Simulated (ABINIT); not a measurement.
**In2S3 (R-3c): G0W0 in ABINIT against the bands in the self-energy**

Aim: move the bands in the self-energy of a G0W0 run on In2S3 (R-3c) over a wide range.

Program: ABINIT 10.8.3. Level of theory: PBEsol and many-body steps on it, plane waves. Results are calculated unless marked as measured.

## Step 1: The starting structure

The structure is trigonal, space group R-3c (No. 167). The conventional cell has a = 6.561 Å, b = 6.561 Å, c = 17.570 Å, α = 90.00°, β = 90.00°, γ = 120.00°. In has 6 S at 2.51 to 2.75 Å nearest. Nearest to S lie 4 In at 2.51 to 2.75 Å. Farther neighbours and most contacts between anions are not listed.

Structure file:

```cif
data_structure
_symmetry_space_group_name_H-M 'R-3c:H'
_symmetry_Int_Tables_number 167
_cell_length_a 6.5610
_cell_length_b 6.5610
_cell_length_c 17.5700
_cell_angle_alpha 90.000
_cell_angle_beta 90.000
_cell_angle_gamma 120.000
_cell_volume 655.00
loop_
_atom_site_label
_atom_site_type_symbol
_atom_site_symmetry_multiplicity
_atom_site_Wyckoff_symbol
_atom_site_fract_x
_atom_site_fract_y
_atom_site_fract_z
_atom_site_occupancy
In1 In 12 c 0.66667 0.33333 0.18833 1
S1 S 18 e 0.64333 0.66667 0.41667 1
```

The cell and positions come from the Crystallography Open Database and are kept as given unless a step says otherwise.

## Step 2: Screening, 2×2×2 mesh, 398 bands, screening to 176.9 eV

This step: ABINIT 10.8.3; RPA screening on PBEsol, plane waves, norm-conserving pseudopotentials.

The RPA dielectric matrix is built and inverted for each q.

run.abi reads:

```
acell 3*1.0 Angstrom
rprim 
  3.280500000020 1.893997558088 5.856666666700
  -3.280500000020 1.893997558088 5.856666666700
  0.000000000000 -3.787995116177 5.856666666700
ntypat 2
znucl 49 16
natom 10
typat 1 1 1 1 2 2 2 2 2 2
xred 
  0.355000000000 0.355000000000 0.355000000000
  0.145000000000 0.145000000000 0.145000000000
  0.645000000000 0.645000000000 0.645000000000
  0.855000000000 0.855000000000 0.855000000000
  0.560000000000 0.940000000000 0.250000000000
  0.250000000000 0.560000000000 0.940000000000
  0.940000000000 0.250000000000 0.560000000000
  0.440000000000 0.060000000000 0.750000000000
  0.750000000000 0.440000000000 0.060000000000
  0.060000000000 0.750000000000 0.440000000000
pp_dirpath "pseudos"
pseudos "In.upf, S.upf"
ecut 31
ngkpt 2 2 2
nshiftk 1
shiftk 0 0 0
kptopt 1
chksymbreak 0
istwfk *1
occopt 1
irdwfk 1
optdriver 3
nband 398
ecuteps 6.5
inclvkb 2
awtr 1
symchi 1
indata_prefix "in"
outdata_prefix "out"
tmpdata_prefix "tmp"
```

Started as:

```
OMP_NUM_THREADS=1 mpirun -n 8 abinit run.abi > log
```

What it wrote:

```text
.Version 10.8.3 of ABINIT. v10.8.2 released Aug 2026.

 Symmetries : space group R-3 c (#167); Bravais hR (rhombohedral)
[... echo of the input left out ...]
== DATASET  1 ==================================================================
-   mpi_nproc: 8, omp_nthreads: 1 (-1 if OMP is not activated)

--- !DatasetInfo
iteration_state: {dtset: 1, }
dimensions: {natom: 10, nkpt: 4, mband: 398, nsppol: 1, nspinor: 1, nspden: 1, mpw: 12219, }
cutoff_energies: {ecut:  31.0, pawecutdg:  -1.0, }
electrons: {nelect:   8.80000000E+01, charge:   0.00000000E+00, occopt:   1.00000000E+00, tsmear:   1.00000000E-02, }

 SCREENING: Calculation of the susceptibility and dielectric matrices

 Based on a program developped by R.W. Godby, V. Olevano, G. Onida, and L. Reining.
 Incorporated in ABINIT by V. Olevano, G.-M. Rignanese, and M. Torrent.
.Using double precision arithmetic ; gwpc =  8

[... cell and pseudopotentials left out ...]
--------------------------------------------------------------------------------

 ==== K-mesh for the wavefunctions ====
 Number of points in the irreducible wedge :     4
[... list of points left out ...]
 Together with 12 symmetry operations and time-reversal symmetry
 yields     8 points in the full Brillouin Zone.

 ==== Q-mesh for the screening function ====
 Number of points in the irreducible wedge :     4
[... list of points left out ...]
 Together with 12 symmetry operations and time-reversal symmetry
 yields     8 points in the full Brillouin Zone.

 setmesh: FFT mesh size selected  =    50x   50x   50
          total number of points  =       125000

 vcoul_init : cutoff-mode = AUXILIARY_FUNCTION
 q-points for optical limit:   1
     1)      0.000010    0.000020    0.000030

- screening: taking advantage of time-reversal symmetry
- Maximum band index for partially occupied states nbvw = 44
- Remaining bands to be divided among processors   nbcw = 354
- Number of bands treated by each node ~44

 Number of electrons calculated from density =   88.0000; Expected =   88.0000
 average of density, n =  0.059726
 r_s =    1.5870
 omega_plasma =   23.5743 [eV]

 calculating chi0 at frequencies [eV] :
  1    0.000000E+00    0.000000E+00
  2    0.000000E+00    2.357426E+01

--------------------------------------------------------------------------------
  q-point number  1        q = ( 0.000000, 0.000000, 0.000000) [r.l.u.]
--------------------------------------------------------------------------------
[... chi0 elements left out ...]
 For q-point:  0.000010 0.000020 0.000030
  dielectric constant =  41.7150
  dielectric constant without local fields =  43.8409

  Average fulfillment of the sum rule on Im[epsilon] for q-point    1 :     85.15  [%]
[... wings left out ...]
  q-point number  2        q = ( 0.500000, 0.000000, 0.000000) [r.l.u.]
--------------------------------------------------------------------------------
[... chi0 elements left out ...]
  Average fulfillment of the sum rule on Im[epsilon] for q-point    2 :     91.10  [%]

 [... 2 further q-points ...]
```

Elapsed: 2.9 min, on 8 MPI ranks of AMD EPYC 9B45 (Zen 5), shared host; peak memory 7.9 GiB; 23 min of CPU time.

Numbers from this step:

| Item | Value |
| --- | --- |
| ε∞ with local fields, on this mesh, along the program's q direction | 41.72 |
| the same without local fields | 43.84 |
| plasma frequency | 23.57 eV |
| plane waves in the screening matrix | 1183 |

Local fields lower ε∞ by 5 %. On a Γ-centred mesh this coarse the value itself is usually too large, while a short band sum pulls it down.

## Step 3: 52 bands

This step: G0W0 on PBEsol, plane waves, norm-conserving pseudopotentials.

run.abi: that of step 2 with these lines changed.

```diff
@@ -31,8 +31,17 @@
 irdwfk 1
-optdriver 3
-nband 398
+optdriver 4
+nband 52
+gwcalctyp 0
+ecutsigx 31
+symsigma 1
+nkptgw 2
+kptgw 
+  0.5000000000 0.0000000000 0.0000000000
+  0.0000000000 0.0000000000 0.0000000000
+bdgw 
+  43 46
+  43 46
 ecuteps 6.5
-inclvkb 2
-awtr 1
-symchi 1
+irdscr 1
+ppmodel 1
 indata_prefix "in"
```

What it wrote:

```text
.Version 10.8.3 of ABINIT. v10.8.2 released Aug 2026.

 Symmetries : space group R-3 c (#167); Bravais hR (rhombohedral)
[... echo of the input left out ...]
== DATASET  1 ==================================================================
-   mpi_nproc: 8, omp_nthreads: 1 (-1 if OMP is not activated)

--- !DatasetInfo
iteration_state: {dtset: 1, }
dimensions: {natom: 10, nkpt: 4, mband: 52, nsppol: 1, nspinor: 1, nspden: 1, mpw: 12219, }
cutoff_energies: {ecut:  31.0, pawecutdg:  -1.0, }
electrons: {nelect:   8.80000000E+01, charge:   0.00000000E+00, occopt:   1.00000000E+00, tsmear:   1.00000000E-02, }

 SIGMA: Calculation of the GW corrections

 Based on a program developped by R.W. Godby, V. Olevano, G. Onida, and L. Reining.
 Incorporated in ABINIT by V. Olevano, G.-M. Rignanese, and M. Torrent.
.Using double precision arithmetic ; gwpc =  8

[... cell and pseudopotentials left out ...]
--------------------------------------------------------------------------------

 ==== K-mesh for the wavefunctions ====
 Number of points in the irreducible wedge :     4
[... list of points left out ...]
 Together with 12 symmetry operations and time-reversal symmetry
 yields     8 points in the full Brillouin Zone.

 ==== Q-mesh for screening function ====
 Number of points in the irreducible wedge :     4
[... list of points left out ...]
 Together with 12 symmetry operations and time-reversal symmetry
 yields     8 points in the full Brillouin Zone.

 vcoul_init : cutoff-mode = AUXILIARY_FUNCTION
 q-points for optical limit:   1
     1)      0.000010    0.000020    0.000030
 setmesh: FFT mesh size selected  =    72x   72x   72
          total number of points  =       373248

 Number of electrons calculated from density =   88.0000; Expected =   88.0000
 average of density, n =  0.059726
 r_s =    1.5870
 omega_plasma =   23.5743 [eV]

 === KS Band Gaps ===
  >>>> For spin  1
   Minimum direct gap =   0.6855 [eV], located at k-point      :   0.0000  0.0000  0.0000
   Fundamental gap    =   0.6104 [eV], Top of valence bands at :   0.5000  0.0000  0.0000
                                       Bottom of conduction at :   0.0000  0.0000  0.0000
 SIGMA fundamental parameters:
 PLASMON POLE MODEL  1
 number of plane-waves for SigmaX                12219
 number of plane-waves for SigmaC and W           1183
 number of plane-waves for wavefunctions         12219
 number of bands                                    52
 number of independent spin polarizations            1
 number of spinorial components                      1
 number of k-points in IBZ                           4
 number of q-points in IBZ                           4
 number of symmetry operations                      12
 number of k-points in BZ                            8
 number of q-points in BZ                            8
 number of frequencies for dSigma/dE                 9
 frequency step for dSigma/dE [eV]                0.25
 number of omega for Sigma on real axis              0
 max omega for Sigma on real axis  [eV]           0.00
 zcut for avoiding poles [eV]                     0.10

 EPSILON^-1 parameters (SCR file):
 dimension of the eps^-1 matrix on file           1183
 dimension of the eps^-1 matrix used              1183
 number of plane-waves for wavefunctions         12219
 number of bands                                   398
 number of q-points in IBZ                           4
 number of frequencies                               2
 number of real frequencies                          1
 number of imag frequencies                          1

 matrix elements of self-energy operator (all in [eV])

 Perturbative Calculation

--- !SelfEnergy_ee
iteration_state: {dtset: 1, }
kpoint     : [   0.500,    0.000,    0.000, ]
spin       : 1
KS_gap     :    2.398
QP_gap     :    3.123
Delta_QP_KS:    0.725
data: !SigmaeeData |
     Band     E0 <VxcDFT>   SigX SigC(E0)      Z dSigC/dE  Sig(E)    E-E0       E
       43   4.173 -13.255 -15.488   4.448   0.805  -0.242 -11.471   1.784   5.957
       44   4.173 -13.255 -15.488   4.448   0.805  -0.242 -11.471   1.784   5.957
       45   6.570 -12.226  -8.492  -0.738   0.838  -0.194  -9.716   2.509   9.080
       46   6.570 -12.226  -8.492  -0.738   0.838  -0.194  -9.716   2.509   9.080

--- !SelfEnergy_ee
iteration_state: {dtset: 1, }
kpoint     : [   0.000,    0.000,    0.000, ]
spin       : 1
KS_gap     :    0.685
QP_gap     :    1.378
Delta_QP_KS:    0.692
data: !SigmaeeData |
     Band     E0 <VxcDFT>   SigX SigC(E0)      Z dSigC/dE  Sig(E)    E-E0       E
       43   4.098 -13.116 -15.484   4.489   0.804  -0.244 -11.412   1.704   5.801
       44   4.098 -13.116 -15.484   4.489   0.804  -0.244 -11.412   1.704   5.801
       45   4.783 -12.975  -9.150  -0.955   0.835  -0.198 -10.579   2.396   7.179
       46   6.558 -12.534  -9.099  -0.566   0.828  -0.207 -10.157   2.376   8.934

== END DATASET(S) ==============================================================
================================================================================

 -outvars: echo values of variables after computation  --------
           etotal      0.0000000000E+00
            nband          52
             nkpt           4
          spgroup         167
 [... the other variables as echoed above ...]

 Calculation completed.
```

Elapsed: 15 s, on 8 MPI ranks; peak memory 5.2 GiB.

Numbers from this step:

```yaml
g0w0_gap_on_the_points_computed: 1.222 eV
starting_gap_on_the_mesh: 0.6106 eV
k_of_the_valence_top: 0.5, 0, 0
k_of_the_conduction_bottom: 0, 0, 0
z_at_the_valence_top: 0.805
z_at_the_conduction_bottom: 0.835
least_direct_g0w0_gap_on_the_computed_points: 1.378 eV
```

## Step 4: 55 bands

run.abi: that of step 3 with these lines changed.

```diff
@@ -32,3 +32,3 @@
 optdriver 4
-nband 52
+nband 55
 gwcalctyp 0
```

What it wrote:

```text
.Version 10.8.3 of ABINIT. v10.8.2 released Aug 2026.

 Symmetries : space group R-3 c (#167); Bravais hR (rhombohedral)
[... echo of the input left out ...]
== DATASET  1 ==================================================================
-   mpi_nproc: 8, omp_nthreads: 1 (-1 if OMP is not activated)

--- !DatasetInfo
iteration_state: {dtset: 1, }
dimensions: {natom: 10, nkpt: 4, mband: 55, nsppol: 1, nspinor: 1, nspden: 1, mpw: 12219, }
cutoff_energies: {ecut:  31.0, pawecutdg:  -1.0, }
electrons: {nelect:   8.80000000E+01, charge:   0.00000000E+00, occopt:   1.00000000E+00, tsmear:   1.00000000E-02, }

 SIGMA: Calculation of the GW corrections

 Based on a program developped by R.W. Godby, V. Olevano, G. Onida, and L. Reining.
 Incorporated in ABINIT by V. Olevano, G.-M. Rignanese, and M. Torrent.
.Using double precision arithmetic ; gwpc =  8

[... cell and pseudopotentials left out ...]
--------------------------------------------------------------------------------

 ==== K-mesh for the wavefunctions ====
 Number of points in the irreducible wedge :     4
[... list of points left out ...]
 Together with 12 symmetry operations and time-reversal symmetry
 yields     8 points in the full Brillouin Zone.

 ==== Q-mesh for screening function ====
 Number of points in the irreducible wedge :     4
[... list of points left out ...]
 Together with 12 symmetry operations and time-reversal symmetry
 yields     8 points in the full Brillouin Zone.

 vcoul_init : cutoff-mode = AUXILIARY_FUNCTION
 q-points for optical limit:   1
     1)      0.000010    0.000020    0.000030
 setmesh: FFT mesh size selected  =    72x   72x   72
          total number of points  =       373248

 Number of electrons calculated from density =   88.0000; Expected =   88.0000
[...]
number of omega for Sigma on real axis              0
 max omega for Sigma on real axis  [eV]           0.00
 zcut for avoiding poles [eV]                     0.10

 EPSILON^-1 parameters (SCR file):
 dimension of the eps^-1 matrix on file           1183
 dimension of the eps^-1 matrix used              1183
 number of plane-waves for wavefunctions         12219
 number of bands                                   398
 number of q-points in IBZ                           4
 number of frequencies                               2
 number of real frequencies                          1
 number of imag frequencies                          1

 matrix elements of self-energy operator (all in [eV])

 Perturbative Calculation

--- !SelfEnergy_ee
iteration_state: {dtset: 1, }
kpoint     : [   0.500,    0.000,    0.000, ]
spin       : 1
KS_gap     :    2.398
QP_gap     :    3.021
Delta_QP_KS:    0.623
data: !SigmaeeData |
     Band     E0 <VxcDFT>   SigX SigC(E0)      Z dSigC/dE  Sig(E)    E-E0       E
       43   4.173 -13.255 -15.488   4.327   0.803  -0.246 -11.574   1.681   5.854
       44   4.173 -13.255 -15.488   4.327   0.803  -0.246 -11.574   1.681   5.854
       45   6.570 -12.226  -8.492  -0.963   0.832  -0.202  -9.922   2.304   8.874
[...]
--- !SelfEnergy_ee
iteration_state: {dtset: 1, }
kpoint     : [   0.000,    0.000,    0.000, ]
spin       : 1
KS_gap     :    0.685
QP_gap     :    1.297
Delta_QP_KS:    0.612
data: !SigmaeeData |
     Band     E0 <VxcDFT>   SigX SigC(E0)      Z dSigC/dE  Sig(E)    E-E0       E
[...]
45   4.783 -12.975  -9.150  -1.154   0.830  -0.205 -10.757   2.218   7.001
       46   6.558 -12.534  -9.099  -0.739   0.824  -0.214 -10.313   2.221   8.779

== END DATASET(S) ==============================================================
================================================================================

 -outvars: echo values of variables after computation  --------
           etotal      0.0000000000E+00
            nband          55
             nkpt           4
          spgroup         167
 [... the other variables as echoed above ...]

 Calculation completed.
```

Wall time 15 s (8 MPI ranks); peak memory 5.2 GiB.

This step gave:

```
G0W0 gap on the points computed              : 1.147 eV
starting gap on the mesh                     : 0.6106 eV
k of the valence top                         : 0.5, 0, 0
k of the conduction bottom                   : 0, 0, 0
Z at the valence top                         : 0.803
Z at the conduction bottom                   : 0.83
least direct G0W0 gap on the computed points : 1.298 eV
```

## Step 5: 75 bands

run.abi: that of step 4 with these lines changed.

```diff
@@ -32,3 +32,3 @@
 optdriver 4
-nband 55
+nband 75
 gwcalctyp 0
```

What it wrote:

```text
.Version 10.8.3 of ABINIT. v10.8.2 released Aug 2026.

 Symmetries : space group R-3 c (#167); Bravais hR (rhombohedral)
[... echo of the input left out ...]
== DATASET  1 ==================================================================
-   mpi_nproc: 8, omp_nthreads: 1 (-1 if OMP is not activated)

--- !DatasetInfo
iteration_state: {dtset: 1, }
dimensions: {natom: 10, nkpt: 4, mband: 75, nsppol: 1, nspinor: 1, nspden: 1, mpw: 12219, }
cutoff_energies: {ecut:  31.0, pawecutdg:  -1.0, }
electrons: {nelect:   8.80000000E+01, charge:   0.00000000E+00, occopt:   1.00000000E+00, tsmear:   1.00000000E-02, }

 SIGMA: Calculation of the GW corrections

 Based on a program developped by R.W. Godby, V. Olevano, G. Onida, and L. Reining.
 Incorporated in ABINIT by V. Olevano, G.-M. Rignanese, and M. Torrent.
.Using double precision arithmetic ; gwpc =  8

[... cell and pseudopotentials left out ...]
--------------------------------------------------------------------------------

 ==== K-mesh for the wavefunctions ====
 Number of points in the irreducible wedge :     4
[... list of points left out ...]
 Together with 12 symmetry operations and time-reversal symmetry
 yields     8 points in the full Brillouin Zone.

 ==== Q-mesh for screening function ====
 Number of points in the irreducible wedge :     4
[... list of points left out ...]
 Together with 12 symmetry operations and time-reversal symmetry
 yields     8 points in the full Brillouin Zone.

 vcoul_init : cutoff-mode = AUXILIARY_FUNCTION
 q-points for optical limit:   1
     1)      0.000010    0.000020    0.000030
 setmesh: FFT mesh size selected  =    72x   72x   72
          total number of points  =       373248

 Number of electrons calculated from density =   88.0000; Expected =   88.0000
[...]
number of omega for Sigma on real axis              0
 max omega for Sigma on real axis  [eV]           0.00
 zcut for avoiding poles [eV]                     0.10

 EPSILON^-1 parameters (SCR file):
 dimension of the eps^-1 matrix on file           1183
 dimension of the eps^-1 matrix used              1183
 number of plane-waves for wavefunctions         12219
 number of bands                                   398
 number of q-points in IBZ                           4
 number of frequencies                               2
 number of real frequencies                          1
 number of imag frequencies                          1

 matrix elements of self-energy operator (all in [eV])

 Perturbative Calculation

--- !SelfEnergy_ee
iteration_state: {dtset: 1, }
kpoint     : [   0.500,    0.000,    0.000, ]
spin       : 1
KS_gap     :    2.398
QP_gap     :    2.937
Delta_QP_KS:    0.540
data: !SigmaeeData |
     Band     E0 <VxcDFT>   SigX SigC(E0)      Z dSigC/dE  Sig(E)    E-E0       E
       43   4.173 -13.255 -15.488   3.569   0.788  -0.269 -12.202   1.053   5.226
       44   4.173 -13.255 -15.488   3.569   0.788  -0.269 -12.202   1.053   5.226
       45   6.570 -12.226  -8.492  -1.776   0.813  -0.230 -10.633   1.592   8.163
[...]
--- !SelfEnergy_ee
iteration_state: {dtset: 1, }
kpoint     : [   0.000,    0.000,    0.000, ]
spin       : 1
KS_gap     :    0.685
QP_gap     :    1.215
Delta_QP_KS:    0.530
data: !SigmaeeData |
     Band     E0 <VxcDFT>   SigX SigC(E0)      Z dSigC/dE  Sig(E)    E-E0       E
[...]
45   4.783 -12.975  -9.150  -1.956   0.813  -0.230 -11.455   1.520   6.303
       46   6.558 -12.534  -9.099  -1.498   0.807  -0.239 -10.970   1.564   8.122

== END DATASET(S) ==============================================================
================================================================================

 -outvars: echo values of variables after computation  --------
           etotal      0.0000000000E+00
            nband          75
             nkpt           4
          spgroup         167
 [... the other variables as echoed above ...]

 Calculation completed.
```

Run time: 20 s. Hardware: 8 MPI ranks; peak memory 5.2 GiB.

This step gave:

| Item | Value |
| --- | --- |
| G0W0 gap on the points computed | 1.077 eV |
| starting gap on the mesh | 0.6106 eV |
| k of the valence top | 0.5, 0, 0 |
| k of the conduction bottom | 0, 0, 0 |
| Z at the valence top | 0.788 |
| Z at the conduction bottom | 0.813 |
| least direct G0W0 gap on the computed points | 1.215 eV |

(Continued in part 2 of 2.)

[Paths, hosts, dates, memory and timing lines, banners, echoed tables and standing remarks are left out of the program output.]

[Logs are printed without paths, hosts, clocks, repeated set-up lines and the standing remarks that a program may print on its own settings, such as how far it seeks lower states.]

[Runs of the session that timed out or met a known fault of the program may be left out.]

[Hosts, paths, dates, database ids (printed as entryN), source tags and the programs' standing remarks are cut or masked in the printed files.]

[G0W0 gaps are taken among the corrected bands and points alone; a level outside them can change the order at an edge.]

[Where the unnamed code stands beside ABINIT at settings called matched, ABINIT's density can come from a denser mesh and the files from another edition; pairs whose starting gaps differed by over 0.03 eV were left out, so agreement reads better than it is.]
